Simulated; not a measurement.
# Gd2CuO4: parallel and opposed starts

A self-consistent run ends on one state, which hangs on the start. Several orders of Gd2CuO4 are therefore started and their energies compared.

Main program and level: unnamed code; PBEsol with U = 6 eV on Cu d and U = 6 eV on Gd f; plane-wave spin-polarised DFT, collinear, default PAW files, self-consistent single point.

### Step 1. The starting structure

It takes space group I4/mmm (No. 139, tetragonal). The conventional cell has a = 3.890 Å, b = 3.890 Å, c = 11.800 Å, α = 90.00°, β = 90.00°, γ = 90.00°. Nearest to Gd lie 8 O at 2.27 to 2.63 Å. Nearest to Cu lie 4 O at 1.95 Å. Nearest to O lie 4 Gd at 2.27 Å. Nearest to O lie 2 Cu at 1.95 Å and 4 Gd at 2.63 Å. Farther neighbours and most contacts between anions are not listed.

### Step 2. Start 1: ferro +++

The first start has every moment pointing the same way.

File input.yaml:

```yaml
crystal:
  lattice:
    - [-1.945, 1.945, 5.9]
    - [1.945, -1.945, 5.9]
    - [1.945, 1.945, -5.9]
  atoms:
    - { symbol: Gd, position: [0.35, 0.35, 0.0], spin: 7.0 }
    - { symbol: Gd, position: [0.65, 0.65, 0.0], spin: 7.0 }
    - { symbol: Cu, position: [0.0, 0.0, 0.0], spin: 1.0 }
    - { symbol: O, position: [0.75, 0.25, 0.5] }
    - { symbol: O, position: [0.25, 0.75, 0.5] }
    - { symbol: O, position: [0.5, 0.0, 0.5] }
    - { symbol: O, position: [0.0, 0.5, 0.5] }
magnetization:
  spin_polarized: true
kpoints:
  mp_grid: { grid: [10, 10, 10] }
hamiltonian:
  xc: pbesol
  hubbard:
    sites:
      - { species: Cu, l: d, u_eff: 6.0 }
      - { species: Gd, l: f, u_eff: 6.0 }
    projectors: ortho-atomic
scf:
  occupations: { method: fermi_dirac, width: 0.05 }
checkpoint:
  write: ground.run
  compress: false
  write_wavefunctions: false
  write_every: 100000
output:
  write_density: true
  write_potential: true
  elf: true
  volumetric_format: npy
```

The run is started by

```bash
$ dft run input.yaml --threads 8 --pin off --max-ram 15360MiB --backend cpu --events-out ev --progress --plain --runs-dir out
```

Numbers of over 12 decimals in the logs are rounded to 6 here.

What it wrote:

```text
Engine: dft, aarch64-unknown-linux-gnu
Pseudopotentials: kind: paw
Pseudopotential: Gd, paw, valence charge 18, recommended cutoff 420 eV (normal), Gd.paw
Pseudopotential: Cu, paw, valence charge 19, recommended cutoff 420 eV (normal), Cu.paw
Pseudopotential: O, paw, valence charge 6, recommended cutoff 420 eV (normal), O.paw
Functional definition: PBEsol
  exchange = pbesol_x
  correlation = pbesol_c
Crystal: 7 atoms, lattice volume = 89.279 Å³
Basis set: ecut = 420 eV, 1767 PW (Γ)
Bands: 57, of which v1, the nominal top of the filled ones, is band 40 counted from 1 (39 counted from 0)
Symmetry: 16 space group operations
Space group: I4/mmm (ITA 139), of the structure as read, at distance tolerance 4.5e-5 Å
Magnetic group: BNS 139.531 (UNI 1191), of the structure as read, at distance tolerance 4.5e-5 Å
k-points: 102 of 1000
Non-local potential: Gd, projectors of the file, l = 0: 3, l = 1: 2, l = 2: 2, l = 3: 3
Non-local potential: Cu, projectors of the file, l = 0: 3, l = 1: 2, l = 2: 3, l = 3: 1
Non-local potential: O, projectors of the file, l = 0: 2, l = 1: 2, l = 2: 1
PAW form: soft (Blöchl's): semilocal exchange-correlation on the pseudo side does not see the compensation charge
PAW frozen core: Gd, regenerated for the run's functional, and the local potential with it (the file was generated under x = pbe(κ = 0.804, μ = 0.219515), c = pbe(β = 0.066725))
PAW frozen core: Cu, regenerated for the run's functional, and the local potential with it (the file was generated under x = pbe(κ = 0.804, μ = 0.219515), c = pbe(β = 0.066725))
PAW frozen core: O, regenerated for the run's functional, and the local potential with it (the file was generated under x = pbe(κ = 0.804, μ = 0.219515), c = pbe(β = 0.066725))
PAW one-centre angular grid: Gd, 590 points (default); XC on 64 Gauss nodes
PAW one-centre angular grid: Cu, 590 points (default); XC on 64 Gauss nodes
PAW one-centre angular grid: O, 110 points (default); XC on 64 Gauss nodes
Initial density: superposition of atomic densities (chi_scale 0.1, normalization cell, long waves kept (reshape's long-wave potential 0.03 eV rms))
Starting moments: Σ|m| = 15 μB on 3 of 7 sites
Initial wavefunctions: pseudopotential atomic-orbital guess
Functional: x = pbesol(κ = 0.804, μ = 0.123457), c = pbesol(β = 0.046)
SCF iter   1: F=—  HF=-27296.221971 eV  |F-HF|=—  |Δ(HF+E_count)|=         —  Δρ=6.74e-2 (↑6.74e-2 ↓6.48e-2)  dr2=1.43e1  dr2_m=6.63e-1  M=14.034 μB ∫|m|=14.161 μB  β_m=0.30  ethr=3.10e-3  ⟨swp⟩=5.9  Hψ=37844  notcnv=0  defer=37
Mixer restart at iter 1: flushing history
preconditioner: auto → Kerker (q_TF=auto, 2.673 Å⁻¹)  [metal: Δε(μ)=0.010 eV  Ē_g=13.064 eV  σ=0.050 eV  W_gap=0.05  n_scr=32 (ndim 8)  ℏωp=32.2 eV  f_vac=0.000  D(μ)=3.02/eV (n_scr^D=24)]
spin=Collinear: Kerker preconditioning applied to the charge; magnetization (m = ρ↑ − ρ↓) channel mixes plain (no charge-response kernel on spin).
SCF iter   2: F=—  HF=-27294.772134 eV  |F-HF|=—  |Δ(HF+E_count)|=    1.45e0  Δρ=3.60e-2 (↑3.60e-2 ↓3.32e-2)  dr2=3.28e0  dr2_m=4.71e-1  M=14.097 μB ∫|m|=14.188 μB  β_m=0.40  ethr=3.10e-3  ⟨swp⟩=3.1  Hψ=23202  notcnv=0  defer=697
SCF iter   3: F=—  HF=-27295.029837 eV  |F-HF|=—  |Δ(HF+E_count)|=   2.58e-1  Δρ=2.80e-2 (↑2.46e-2 ↓2.80e-2)  dr2=2.46e0  dr2_m=1.53e-1  M=14.105 μB ∫|m|=14.239 μB  β_m=0.45  ethr=3.10e-3  ⟨swp⟩=2.5  Hψ=19147  notcnv=0  defer=723
SCF iter   4: F=—  HF=-27295.026692 eV  |F-HF|=—  |Δ(HF+E_count)|=   3.14e-3  Δρ=8.86e-3 (↑8.86e-3 ↓8.85e-3)  dr2=6.37e-1  dr2_m=9.61e-3  M=14.080 μB ∫|m|=14.235 μB  β_m=0.48  ethr=3.10e-3  ⟨swp⟩=2.4  Hψ=18771  notcnv=0  defer=719
SCF iter   5: F=—  HF=-27294.925847 eV  |F-HF|=—  |Δ(HF+E_count)|=   1.01e-1  Δρ=6.05e-3 (↑6.05e-3 ↓5.90e-3)  dr2=2.51e-1  dr2_m=6.40e-3  M=14.064 μB ∫|m|=14.230 μB  β_m=0.74  ethr=8.06e-4  ⟨swp⟩=2.9  Hψ=18609  notcnv=0  defer=998
SCF iter   6: F=—  HF=-27294.906819 eV  |F-HF|=—  |Δ(HF+E_count)|=   1.90e-2  Δρ=3.70e-3 (↑3.05e-3 ↓3.70e-3)  dr2=1.12e-1  dr2_m=1.08e-3  M=14.045 μB ∫|m|=14.228 μB  β_m=0.75  ethr=3.17e-4  ⟨swp⟩=2.8  Hψ=14957  notcnv=0  defer=999
SCF iter   7: F=—  HF=-27294.867269 eV  |F-HF|=—  |Δ(HF+E_count)|=   3.95e-2  Δρ=1.51e-3 (↑1.51e-3 ↓1.16e-3)  dr2=1.02e-2  dr2_m=4.90e-4  M=14.015 μB ∫|m|=14.223 μB  β_m=0.87  ethr=1.42e-4  ⟨swp⟩=3.3  Hψ=22768  notcnv=0  defer=993
SCF iter   8: F=—  HF=-27294.869025 eV  |F-HF|=—  |Δ(HF+E_count)|=   1.76e-3  Δρ=1.78e-3 (↑1.78e-3 ↓1.34e-3)  dr2=9.02e-3  dr2_m=1.25e-4  M=14.010 μB ∫|m|=14.221 μB  β_m=0.94  ethr=1.28e-5  ⟨swp⟩=2.1  Hψ=18802  notcnv=0  defer=993
SCF iter   9: F=—  HF=-27294.867430 eV  |F-HF|=—  |Δ(HF+E_count)|=   1.59e-3  Δρ=4.28e-4 (↑3.17e-4 ↓4.28e-4)  dr2=5.19e-4  dr2_m=4.49e-5  M=13.993 μB ∫|m|=14.214 μB  β_m=0.97  ethr=1.14e-5  ⟨swp⟩=2.0  Hψ=15360  notcnv=0  defer=993
SCF iter  10: F=—  HF=-27294.867573 eV  |F-HF|=—  |Δ(HF+E_count)|=   1.43e-4  Δρ=2.94e-4 (↑2.62e-4 ↓2.94e-4)  dr2=2.18e-4  dr2_m=6.02e-6  M=13.987 μB ∫|m|=14.213 μB  β_m=0.98  ethr=6.56e-7  ⟨swp⟩=2.3  Hψ=17833  notcnv=0  defer=993
SCF iter  11: F=—  HF=-27294.867592 eV  |F-HF|=—  |Δ(HF+E_count)|=   1.82e-5  Δρ=2.35e-4 (↑2.35e-4 ↓2.16e-4)  dr2=1.57e-4  dr2_m=3.42e-6  M=13.987 μB ∫|m|=14.212 μB  β_m=0.85  ethr=2.76e-7  ⟨swp⟩=2.0  Hψ=17151  notcnv=0  defer=993
SCF iter  12: F=—  HF=-27294.867575 eV  |F-HF|=—  |Δ(HF+E_count)|=   1.64e-5  Δρ=8.10e-5 (↑8.10e-5 ↓3.45e-5)  dr2=7.47e-6  dr2_m=1.46e-6  M=13.986 μB ∫|m|=14.212 μB  β_m=0.93  ethr=1.99e-7  ⟨swp⟩=2.0  Hψ=16886  notcnv=0  defer=992
SCF iter  13: F=—  HF=-27294.867578 eV  |F-HF|=—  |Δ(HF+E_count)|=   3.03e-6  Δρ=2.34e-5 (↑2.34e-5 ↓1.60e-5)  dr2=1.36e-6  dr2_m=1.63e-7  M=13.984 μB ∫|m|=14.212 μB  β_m=0.96  ethr=9.46e-9  ⟨swp⟩=2.1  Hψ=18415  notcnv=0  defer=992
SCF iter  14: F=—  HF=-27294.867578 eV  |F-HF|=—  |Δ(HF+E_count)|=   1.61e-7  Δρ=1.85e-5 (↑1.56e-5 ↓1.85e-5)  dr2=4.53e-7  dr2_m=9.59e-8  M=13.984 μB ∫|m|=14.212 μB  β_m=0.98  ethr=1.72e-9  ⟨swp⟩=2.0  Hψ=18911  notcnv=0  defer=992
SCF iter  15: F=—  HF=-27294.867578 eV  |F-HF|=—  |Δ(HF+E_count)|=   6.56e-8  Δρ=9.08e-6 (↑8.38e-6 ↓9.08e-6)  dr2=1.09e-7  dr2_m=4.33e-8  M=13.984 μB ∫|m|=14.212 μB  β_m=0.99  ethr=5.73e-10  ⟨swp⟩=2.0  Hψ=17319  notcnv=0  defer=992
SCF iter  16: F=-27294.867578 eV  HF=-27294.867578 eV  |F-HF|=6.62e-8  |Δ(HF+E_count)|=   5.29e-8  Δρ=9.61e-6 (↑4.01e-6 ↓9.61e-6)  dr2=9.43e-8  dr2_m=1.69e-8  M=13.984 μB ∫|m|=14.212 μB  ethr=1.27e-10  ⟨swp⟩=10.6  Hψ=46690  notcnv=0
SCF 1 converged in 16 iterations: F = -27294.867578 eV  dr2 = 9.43e-8
  greatest PAW one-centre occupation: 1.000 electrons in one spin orbital (limit 2), on the Cu atom at site 2 (counted from 0), in its partial waves of l = 0
SCF converged after 16 iterations
Magnetization: 13.9835 μB (46.4918 up, 32.5082 down)
Absolute magnetization: 14.2124 μB (∫|ρ↑−ρ↓|, with the PAW one-centre terms)
Spin contamination: 0.0397 ħ² per cell (⟨S²⟩ above its minimum at these occupations)
Per-site moments (μB) at R_I (Å): [(6.842239, 0.938419), (6.842239, 0.938419), (-0.00127589, 0.802313), (-0.034896, 0.938419), (-0.034896, 0.938419), (-0.017511, 0.802313), (-0.017511, 0.802313)]
Free energy (F): -27294.867578 eV
Harris-Foulkes:  -27294.867578 eV  (|F-HF|=6.62e-8)
Internal energy: -27294.860696 eV  (E = F + TS)
E sigma→0 (E₀):  -27294.864137 eV
Entropy (-TS):   -0.006882 eV (-0.983 meV/atom)
Fermi energy:    11.988812 eV
--- Per-component energies (eV) ---
  E_band       = -371.002129
  E_kinetic    = 1810.287533
  E_local      = -9686.136485  (includes V_loc(G=0)·N_el)
  E_nonlocal   = 1169.064446
  E_hartree    = 4104.751381
  E_xc         = -847.668658
  E_vxc        = -999.308498  (∫ρ·V_xc dr)
  E_hubbard    = 1.589049  (on-site DFT+U / exact-exchange correction)
  E_vhub       = -67.800098  (the Hubbard potential's part of the band-sum identity)
  E_paw        = -14930.034290  (= ΣΔE_a)
  E_vpaw       = -806.601483  (= ΣTr[D̂ρ^β])
  E_aug_tail   = 0.010074  (compensation charges beyond the density's cutoff)
  E_ewald      = -8918.393441
  E_core_change = 1.669695  (= ΣΔE_core)
  E_smearing   = -0.006882  (= −TS)
  E_closure    = -0.000000  (closes the sum)
  Σ components = -27294.867578   (vs F -27294.867578, Δ=0.00e0)
--- Band table (eV; the first three rows and the last of 204) ---
  k-point 0 ↑: bands = [... 36 lower, 8.2714, 9.1992, 9.1992, 9.5590, 9.8603, 10.2279, 10.6458, 10.6458, ... 13 higher]
  k-point 1 ↑: bands = [... 36 lower, 8.3929, 9.1591, 9.2287, 9.5704, 9.9470, 10.4686, 10.4761, 10.9608, ... 13 higher]
  k-point 2 ↑: bands = [... 36 lower, 8.8461, 9.1270, 9.4863, 9.7751, 10.1663, 10.3490, 10.6658, 10.9344, ... 13 higher]
  k-point 101 ↓: bands = [... 36 lower, 17.6814, 17.8193, 17.9034, 17.9034, 17.9437, 17.9573, 17.9573, 18.0128, ... 13 higher]
Occupation matrices written to <dir>
```

It took 17 s on 8 threads of Arm Neoverse V2, shared host; peak memory 1.4 GiB.

In the SCF lines HF is the Harris–Foulkes energy and dr2 the Hartree energy of the density residual, in eV; the loop may stop once dr2 is under the threshold and the program's other checks hold. Hψ counts applications of the Hamiltonian.

Site moment by atom:

```
atom  site moment (μB)
 Gd1              6.84
 Gd2              6.84
 Cu3              0.00
  O4             -0.03
  O5             -0.03
  O6             -0.02
  O7             -0.02
```

The run ends ferromagnetic, with moments up to 6.84 μB; some typed moments fell under 0.15 μB.

Spin density in the ac plane of the conventional cell at fractional y = 0.000, with atoms of Gd and Cu and O within 0.2 Å of it.

Values in e/Å³, 24 rows by 14 columns, each cell a mean:
```
 0  0  0  0  0  0  0  0  0  0  0  0  0  0
 0  0  0  0  0  0  0  0  0  0  0  0  0  0
 0  0  0  0  0  0  0  0  0  0  0  0  0  0
 0  0  0  0  0  0  0  0  0  0  0  0  0  0
 0  0  0  0  0  0  0  0  0  0  0  0  0  0
 0  0  0  0  0  0  0  0  0  0  0  0  0  0
 1  0  0  0  0  0  0  0  0  0  0  0  0  0
 8  4  1  0  0  0  0  0  0  0  0  0  2  6
12  7  2  0  0  0  0  0  0  0  0  1  4 10
 2  1  0  0  0  0  0  0  0  0  0  0  1  2
 0  0  0  0  0  0  0  0  0  0  0  0  0  0
 0  0  0  0  0  0  0  0  0  0  0  0  0  0
 0  0  0  0  0  0  0  0  0  0  0  0  0  0
 0  0  0  0  0  0  0  0  0  0  0  0  0  0
 6  3  1  0  0  0  0  0  0  0  0  0  2  4
13  8  2  0  0  0  0  0  0  0  0  1  4 10
 4  2  1  0  0  0  0  0  0  0  0  0  1  3
 0  0  0  0  0  0  0  0  0  0  0  0  0  0
 0  0  0  0  0  0  0  0  0  0  0  0  0  0
 0  0  0  0  0  0  0  0  0  0  0  0  0  0
 0  0  0  0  0  0  0  0  0  0  0  0  0  0
 0  0  0  0  0  0  0  0  0  0  0  0  0  0
 0  0  0  0  0  0  0  0  0  0  0  0  0  0
 0  0  0  0  0  0  0  0  0  0  0  0  0  0
```
Columns run along a (3.9 Å), rows up along c (11.8 Å), edges of the conventional cell, whose origin can differ from the input's. Atoms in or near the plane, at fractional coordinates: Gd at (0.00, 0.35), Gd at (0.00, 0.65), Cu at (0.00, 0.00), O at (0.50, 0.75), O at (0.50, 0.25), O at (0.50, 0.50), O at (0.50, 0.00).

Valence density in the ac plane of the conventional cell at fractional y = 0.000, with atoms of Gd and Cu and O within 0.2 Å of it. It is the smooth field of the valence electrons, not physical close to the nuclei.

Values in e/Å³, 24 rows by 14 columns, each cell a mean:
```
27 12  3  1  1  2  4  5  3  1  1  1  5 18
 1  1  0  0  0  0  1  1  1  0  0  0  1  1
 0  0  0  0  0  0  0  0  0  0  0  0  0  0
 0  0  0  0  0  0  0  0  0  0  0  0  0  0
 0  0  0  0  0  1  2  2  1  1  0  0  0  0
 0  0  0  0  1  3  5  6  4  2  1  0  0  0
 2  1  1  0  1  2  4  5  3  1  1  1  1  2
 9  7  3  1  0  1  1  1  1  0  1  2  5  8
12  9  4  1  0  0  0  0  0  0  1  2  6 11
 5  3  2  1  0  0  0  0  0  0  0  1  2  4
 0  0  0  0  0  1  1  2  1  1  0  0  0  0
 0  0  0  0  1  3  6  7  5  2  1  0  0  0
 0  0  0  0  1  2  4  5  3  1  0  0  0  0
 1  1  0  0  0  0  1  1  1  0  0  0  1  1
 8  6  3  1  0  0  0  0  0  0  0  1  4  7
13  9  5  1  0  0  0  0  0  0  1  2  6 11
 6  5  2  1  1  1  2  2  1  1  1  1  3  5
 1  1  0  0  1  3  5  6  4  2  1  0  0  1
 0  0  0  0  1  2  4  5  3  1  0  0  0  0
 0  0  0  0  0  0  1  1  1  0  0  0  0  0
 0  0  0  0  0  0  0  0  0  0  0  0  0  0
 0  0  0  0  0  0  0  0  0  0  0  0  0  0
 4  2  1  0  0  1  1  2  1  1  0  0  1  3
45 19  4  1  1  3  5  6  4  2  1  1  8 31
```
Columns run along a (3.9 Å), rows up along c (11.8 Å), edges of the conventional cell, whose origin can differ from the input's. Atoms in or near the plane, at fractional coordinates: Gd at (0.00, 0.35), Gd at (0.00, 0.65), Cu at (0.00, 0.00), O at (0.50, 0.75), O at (0.50, 0.25), O at (0.50, 0.50), O at (0.50, 0.00).

ELF in the ac plane of the conventional cell at fractional y = 0.000, with atoms of Gd and Cu and O within 0.2 Å of it. It is the smooth field of the valence electrons, not physical close to the nuclei.

Ten even steps from '_' (0.02) to '@' (0.83), each cell a mean:
```
##==::..++%%%%##%%%%--..--++
::::....--**%%%%##++::....::
....______....::....______..
______..::----==--::..______
____..--##%%@@%%%%%%++::____
..__..==%%@@##++%%@@##::__..
%%**==::**@@%%##%%%%==::++##
##@@@@++::++##%%**----##@@%%
==%%@@##::__..::..__==%%@@##
@@@@##==..::----::..::**%%@@
==--::..++%%@@@@@@##--..::--
____..++@@@@##**%%@@##--____
______==%%@@%%##@@@@**::____
**++--..--**%%%%##++::::==**
%%@@@@++..__..::..__--##@@%%
==%%@@##::..----::..--%%@@**
@@@@##==--##%%%%%%++::++%%@@
++==::--##@@##++%%@@++::--++
____..==%%@@%%##%%@@##::____
______::++####%%##**==..____
________....::::....________
......__..::------::........
--::....==##@@@@%%**::..::--
@@++::..**%%##++%%%%--..--##
```
Columns run along a (3.9 Å), rows up along c (11.8 Å), edges of the conventional cell, whose origin can differ from the input's. Atoms in or near the plane, at fractional coordinates: Gd at (0.00, 0.35), Gd at (0.00, 0.65), Cu at (0.00, 0.00), O at (0.50, 0.75), O at (0.50, 0.25), O at (0.50, 0.50), O at (0.50, 0.00).

[end of part 1 of 4]

[Logs and program files are shortened in this print: banners, set-up blocks, solver, clock and traceback lines can be left out without a mark of their own.]

[Logs are printed without paths, hosts, clocks, repeated set-up lines and the standing remarks that a program may print on its own settings, such as how far it seeks lower states.]

[Hosts, paths, dates, database ids (printed as entryN), source tags and the programs' standing remarks are cut or masked in the printed files.]

[Where a cell is said to come from a database of computed structures, the database is the Materials Project.]
